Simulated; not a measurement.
Records of electronic-structure calculations.

```yaml
crystal:
  lattice:
    - [6.2504039, 0.0, 0.0]
    - [-1.0295447, 6.1736575, 0.0]
    - [-1.0031857, -1.2480761, 6.1620206]
  atoms:
    - { symbol: Lu, position: [0.39149176, 0.69786909, 0.86449626] }
    - { symbol: Lu, position: [0.69049538, 0.86337281, 0.39033512] }
    - { symbol: Lu, position: [0.60850824, 0.30213091, 0.13550374] }
    - { symbol: Lu, position: [0.30950462, 0.13662719, 0.60966488] }
    - { symbol: Zr, position: [0.0, 0.0, 0.0] }
    - { symbol: Zr, position: [0.85225641, 0.3940019, 0.67754119] }
    - { symbol: Zr, position: [0.14774359, 0.6059981, 0.32245881] }
    - { symbol: O, position: [0.03964298, 0.67641924, 0.89782243] }
    - { symbol: O, position: [0.6828245, 0.92632974, 0.06028548] }
    - { symbol: O, position: [0.91691106, 0.07541958, 0.6862695] }
    - { symbol: O, position: [0.96035702, 0.32358076, 0.10217757] }
    - { symbol: O, position: [0.3171755, 0.07367026, 0.93971452] }
    - { symbol: O, position: [0.08308894, 0.92458042, 0.3137305] }
    - { symbol: O, position: [0.58404428, 0.18528738, 0.43110611] }
    - { symbol: O, position: [0.17452058, 0.42683145, 0.57359724] }
    - { symbol: O, position: [0.41616429, 0.57857923, 0.17815223] }
    - { symbol: O, position: [0.41595572, 0.81471262, 0.56889389] }
    - { symbol: O, position: [0.82547942, 0.57316855, 0.42640276] }
    - { symbol: O, position: [0.58383571, 0.42142077, 0.82184777] }
basis:
  ecutwfc: 500
  xc_grid: 2
hamiltonian:
  xc: r2scan
  pseudopotentials: { kind: paw, paw: { folder: soft_1 } }
kpoints:
  mp_grid: { grid: [5, 5, 5] }
scf:
  occupations: { method: fermi_dirac, width: 0.01 }
  max_iter: 150
output:
  forces: true
  stress: true
relax:
  f_tol: 0.01
  max_steps: 60
  cell: {}
checkpoint:
  write: "../r2scan.run"
  compress: false
  write_wavefunctions: false
  write_every: 100000
# title: Lu4Zr3O12 (P-1): relaxation for a chemical potential
# method: plane-wave PAW DFT, r2SCAN; relaxation of a reference phase for chemical potentials; PAW set soft_1
# program: unnamed code
# settings: cutoff 500 eV, 5×5×5 k-mesh, smearing width 0.01 eV, PAW set soft 1
# cost: 1 run, 7.4 min in all on 4 threads of Arm Neoverse V2, shared host (the runs of this entry)
# formation energy from Lu (hcp), Zr (hcp) and O (O2 molecule): -3.826 eV/atom
# volume per atom, start and end: 12.51 and 12.74 Å³
# cell vectors at the end, lengths: 6.266, 6.287, 6.434 Å
```

Measured cost of this study's runs, whether or not they are used above (2 atoms, cutoff 500 eV), all on 2 threads of Arm Neoverse V2, shared host:

| run | level | formula | k-mesh | wall time |
| --- | --- | --- | --- | --- |
| relaxation of atoms | r2SCAN, spin-polarised | O | 1×1×1 | 3.1 min |
| cell relaxation | r2SCAN | Lu | 13×13×7 | 62 s |
| cell relaxation | r2SCAN | Zr | 14×14×8 | 21 s |

[Logs are printed without paths, hosts, clocks, repeated set-up lines and the standing remarks that a program may print on its own settings, such as how far it seeks lower states.]

[Hosts, paths, dates, database ids (printed as entryN), source tags and the programs' standing remarks are cut or masked in the printed files.]
